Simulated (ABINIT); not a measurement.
# Electronic dielectric constant and responding electrons of CdF₂ from a coarse absorption table

CdF₂ is a transparent cubic crystal of the fluorite type. Anyone who wants its refractive index below the absorption edge needs the electronic part of its dielectric constant, and the absorption spectrum already contains it. The question is how much a table in steps of 1 eV, ending at 19 eV, can deliver, and how much the transitions above it can still add. The first attempt at the dielectric constant below contains an error, which a check uncovers and which is then corrected.

## From causality to an integral over the absorption

Polarisation follows the field and never precedes it, so $\varepsilon(\omega)-1$ is analytic in the upper half plane. Integrate $(\varepsilon(\omega')-1)/(\omega'-\omega)$ along the real axis, pass above the pole on a small semicircle, and close the path with a large arc. The arc contributes nothing, because $\varepsilon-1$ falls as $1/\omega'^2$. The semicircle gives $-i\pi(\varepsilon(\omega)-1)$, and the whole path gives zero:

$$P\int_{-\infty}^{\infty}\frac{\varepsilon(\omega')-1}{\omega'-\omega}\,d\omega' = i\pi\,[\varepsilon(\omega)-1].$$

The imaginary part of this equation reads

$$\varepsilon_1(\omega)-1=\frac{1}{\pi}P\int_{-\infty}^{\infty}\frac{\varepsilon_2(\omega')}{\omega'-\omega}\,d\omega'.$$

At $\omega=0$ the weight is $1/\omega'$. With $E=\hbar\omega'$ the factors $\hbar$ cancel.

| quantity | symbol | value | unit | origin |
| --- | --- | --- | --- | --- |
| volume of the cell | $V$ | 39.1 | Å³ | from the cell |
| valence electrons in the cell: 1 Cd × 2 + 2 F × 7 (filled d shells not counted) | $N$ | 16 | – | counted from the periodic table |
| origin of the cell | $\text{cell}$ | measured (diffraction) | – | structure |
| k-point mesh of the calculation | $\mathbf{k}$ | 10×10×10 | – | setting of the run |
| Lorentzian broadening of the spectrum | $\eta$ | 0.05 | eV | setting of the run |
| width of the energy bins | $\Delta E$ | 1 | eV | chosen condition |
| upper end of the table | $E_{\max}$ | 19 | eV | chosen condition |
| wavelength | $\lambda$ | 1550 | nm | chosen condition |

Constants: $\hbar^2/2m_0$ = 3.81 eV Å²; $e^2/4\pi\varepsilon_0$ = 14.4 eV Å; $hc$ = 1239.8 eV nm.

The absorption was computed with density-functional theory (PBE) for independent particles, without local fields. Starting structures of one or more of the runs came from the Crystallography Open Database.

mean of ε₂ in each bin, with the two integrands at the bin's centre (computed: ABINIT 10.8.3, DFT, PBE, plane waves with norm-conserving potentials (PseudoDojo), scalar-relativistic, independent-particle linear optical response without local fields):

| E (eV) | mean ε₂ | ε₂/E (1/eV) | E·ε₂ (eV) |
| --- | --- | --- | --- |
| 2.5 | 0.00871 | 0.00348 | 0.0218 |
| 3.5 | 0.0545 | 0.0156 | 0.191 |
| 4.5 | 0.809 | 0.180 | 3.64 |
| 5.5 | 1.16 | 0.211 | 6.38 |
| 6.5 | 1.25 | 0.192 | 8.12 |
| 7.5 | 1.34 | 0.179 | 10.1 |
| 8.5 | 1.11 | 0.131 | 9.44 |
| 9.5 | 1.39 | 0.146 | 13.2 |
| 10.5 | 2.34 | 0.223 | 24.6 |
| 11.5 | 1.14 | 0.0991 | 13.1 |
| 12.5 | 1.98 | 0.158 | 24.8 |
| 13.5 | 2.29 | 0.170 | 30.9 |
| 14.5 | 2.41 | 0.166 | 34.9 |
| 15.5 | 1.27 | 0.0819 | 19.7 |
| 16.5 | 0.962 | 0.0583 | 15.9 |
| 17.5 | 1.12 | 0.0640 | 19.6 |
| 18.5 | 0.930 | 0.0503 | 17.2 |

Adding the third column gives $\sum\varepsilon_2/E=2.128\ \mathrm{eV^{-1}}$. The sums here were made before the entries were rounded, so adding the printed entries can shift the last digit by one. With bins of width $\Delta E=1$ eV,

$$\varepsilon_1(0)=1+\frac{1}{\pi}\times2.128\times1.000=1.677.$$

## A check with one oscillator

The prefactor can be tested on a system whose answer is known. Electrons of density $n$, bound with frequency $\omega_0$ and weak damping $\gamma$, obey $m_0(\ddot x+\gamma\dot x+\omega_0^2x)=-e\mathcal E$, where $\mathcal E$ is the field. Hence

$$\varepsilon(\omega)=1+\frac{\omega_p^2}{\omega_0^2-\omega^2-i\gamma\omega},\qquad \omega_p^2=\frac{ne^2}{\varepsilon_0m_0}.$$

The static value is $1+\omega_p^2/\omega_0^2$. Near the positive resonance,

$$\varepsilon_2\approx\frac{\omega_p^2}{2\omega_0}\,\frac{\gamma/2}{(\omega-\omega_0)^2+\gamma^2/4},$$

and the area of this line is $\pi\omega_p^2/(2\omega_0)$. Division by $\pi\omega_0$ gives $\omega_p^2/(2\omega_0^2)$, half of the known answer. The strength $\int\omega\varepsilon_2\,d\omega$ over the line is $\pi\omega_p^2/2$, so a prefactor $1/\pi$ would also lose half of the electrons, however far the sum were carried.

The fault lies in the range of integration. The factor $1/\pi$ belongs to the whole frequency axis, while the table covers only its positive half. Since $\varepsilon_2$ is odd, the negative half contributes equally at $\omega=0$. For any $\omega$, folding it over gives

$$\frac{1}{\omega'-\omega}+\frac{1}{\omega'+\omega}=\frac{2\omega'}{\omega'^2-\omega^2},$$

$$\varepsilon_1(\omega)-1=\frac{2}{\pi}P\int_0^\infty\frac{\omega'\varepsilon_2(\omega')}{\omega'^2-\omega^2}\,d\omega'.$$

The table therefore gives

$$\varepsilon_{\mathrm{table}}=1+\frac{2}{\pi}\times2.128\times1.000=2.355.$$

## Counting the electrons

Far above all absorption, $\omega'^2$ can be dropped from the denominator, and $\varepsilon_1-1\to-(2/\pi\omega^2)\int_0^\infty\omega'\varepsilon_2\,d\omega'$. There the binding no longer matters and $\varepsilon_1\to1-\omega_p^2/\omega^2$. Equating the two gives the f-sum rule,

$$\int_0^\infty\omega'\varepsilon_2\,d\omega'=\frac{\pi}{2}\,\omega_p^2.$$

For the counted valence electrons,

$$n=\frac{N}{V}=\frac{16}{39.10}=0.4092\ \text{Å}^{-3},$$

$$\hbar\omega_p=\sqrt{8\pi n\,\frac{e^2}{4\pi\varepsilon_0}\,\frac{\hbar^2}{2m_0}}=\sqrt{8\pi\times0.4092\times14.400\times3.8100}=23.75\ \mathrm{eV}.$$

The fourth column adds up to $\sum E\varepsilon_2=251.7$ eV. Stopping the sum rule at $E_{\max}$ defines the number of electrons that have responded:

$$N_{\mathrm{eff}}=N\,\frac{(2/\pi)\sum E\varepsilon_2\,\Delta E}{(\hbar\omega_p)^2}=16\times\frac{(2/\pi)\times251.7\times1.000}{23.75^2}=4.55.$$

Because $(\hbar\omega_p)^2$ is proportional to $N$, this number does not depend on which electrons were counted. A single oscillator with the same two sums would lie at

$$\bar E=\sqrt{251.7/2.128}=10.9\ \mathrm{eV}.$$

## What lies above the table

Above $E_{\max}$ the weight $1/E^2$ never exceeds $1/E_{\max}^2$, so

$$\delta\varepsilon=\frac{2}{\pi}\int_{E_{\max}}^\infty\frac{E\varepsilon_2}{E^2}\,dE\le\frac{(\hbar\omega_p)^2(1-N_{\mathrm{eff}}/N)}{E_{\max}^2},$$

$$\delta\varepsilon_{\max}=\frac{23.75^2\times(1-4.55/16)}{19.00^2}=1.12.$$

The bound is reached only if all the remaining strength sits exactly at 19 eV. Taking half of it is a guess, equivalent to placing that strength at $\sqrt2\,E_{\max}$, roughly 27 eV:

$$\varepsilon_\infty^{\mathrm{est}}=2.355+\frac{1.12}{2}=2.915.$$

For light of 1550 nm the photon energy is $E_0=1239.8/1550=0.7999$ eV. Dividing each $E\varepsilon_2$ by $E^2-E_0^2$ and adding the quotients gives $2.151\ \mathrm{eV^{-1}}$. The tail is so far away that its static value serves here too. With absorption neglected at this energy,

$$n(\lambda)=\sqrt{1+\frac{2}{\pi}\times2.151\times1.000+\frac{1.12}{2}}=1.712.$$

| step | symbol | value | unit |
| --- | --- | --- | --- |
| valence-electron density | $n$ | 0.4092 | 1/Å³ |
| free-electron plasma energy | $\hbar\omega_p$ | 23.75 | eV |
| sum of the column ε₂/E | $\sum\varepsilon_2/E$ | 2.128 | 1/eV |
| sum of the column E·ε₂ | $\sum E\varepsilon_2$ | 251.7 | eV |
| dielectric constant from the table | $\varepsilon_{\mathrm{table}}$ | 2.355 | – |
| electrons that have responded up to the end of the table | $N_{\mathrm{eff}}$ | 4.55 | – |
| most that the remaining counted electrons can add | $\delta\varepsilon_{\max}$ | 1.12 | – |
| table plus half of that bound | $\varepsilon_\infty^{\mathrm{est}}$ | 2.915 | – |
| mean transition energy of the table | $\bar E$ | 10.9 | eV |
| photon energy | $E_0$ | 0.7999 | eV |
| sum of E·ε₂/(E² − E₀²) over the bins | $\sum E\varepsilon_2/(E^2 - E_0^2)$ | 2.151 | 1/eV |
| refractive index at that wavelength | $n(\lambda)$ | 1.712 | – |

| quantity | this estimate | held against | unit | estimate less reference |
| --- | --- | --- | --- | --- |
| dielectric constant, table plus half the bound, against the program's sum over transitions (independent particles, no local fields) | 2.915 | 2.721 (a) | – | +0.19 (+7.1 %) |
| dielectric constant from the table alone | 2.355 | 2.721 (a) | – | −0.366 (−13.5 %) |
| refractive index, against the root of the program's ε₁ at that photon energy | 1.712 | 1.654 (a) | – | +0.058 (+3.5 %) |

(a) Full calculation: ABINIT 10.8.3, DFT, PBE, plane waves with norm-conserving potentials (PseudoDojo), scalar-relativistic, independent-particle linear optical response without local fields.

## Weighing the comparison

The reference is the program's own sum over transitions, from the same calculation as the table. The comparison therefore tests the quadrature and the tail, not the physics of CdF₂.

The table alone falls short by 0.366. Coarse binning cannot explain this: for a level $\varepsilon_2$, using the bin centre errs by about $(\Delta E)^2/12E^2$, under half a per cent at 4.5 eV, and slopes within the bins should change the total by no more than a few hundredths. The weak Lorentzian tail below the table is smaller still, since even the first bin adds only about 0.002. The shortfall is thus mainly strength above 19 eV.

That strength supplies about a third of the bound, where the estimate assumed half. This accounts for the overshoot of 0.19. The reference itself lies well inside the range from 2.355 (no tail) to 3.475 (table plus the full bound). The reference also stops at the highest computed band and so lacks a small part of its own tail; including it would reduce the overshoot. The index repeats the same error at half the relative size, because it is a square root.

The bound itself is not strict for this crystal. The filled Cd 4d shell is shallow, and its ten electrons were left out of $N$. They can absorb within the table, so some of the 4.55 electrons may be theirs, and they can absorb above it. Since the bound is proportional to $N-N_{\mathrm{eff}}$, counting them would nearly double it, to roughly 2. So the table by itself delivers 2.355, and the transitions above it can add at most 1.12 if only the 16 counted electrons respond, or roughly 2 if the d shell responds as well. In the computed reference they add about 0.37.

For the real crystal, PBE transition energies lie too low, which by itself makes the computed polarisability too large. Agreement between the table and the reference cannot reveal that error, because both contain it.

The run (ABINIT, optical spectrum, PBE, CdF2, 3 atoms, k-mesh 10×10×10, cutoff 90 Ry) took 1 s on 4 threads of Intel Xeon Platinum 8488C (Sapphire Rapids), shared host. The earlier runs whose files it reads are not counted.
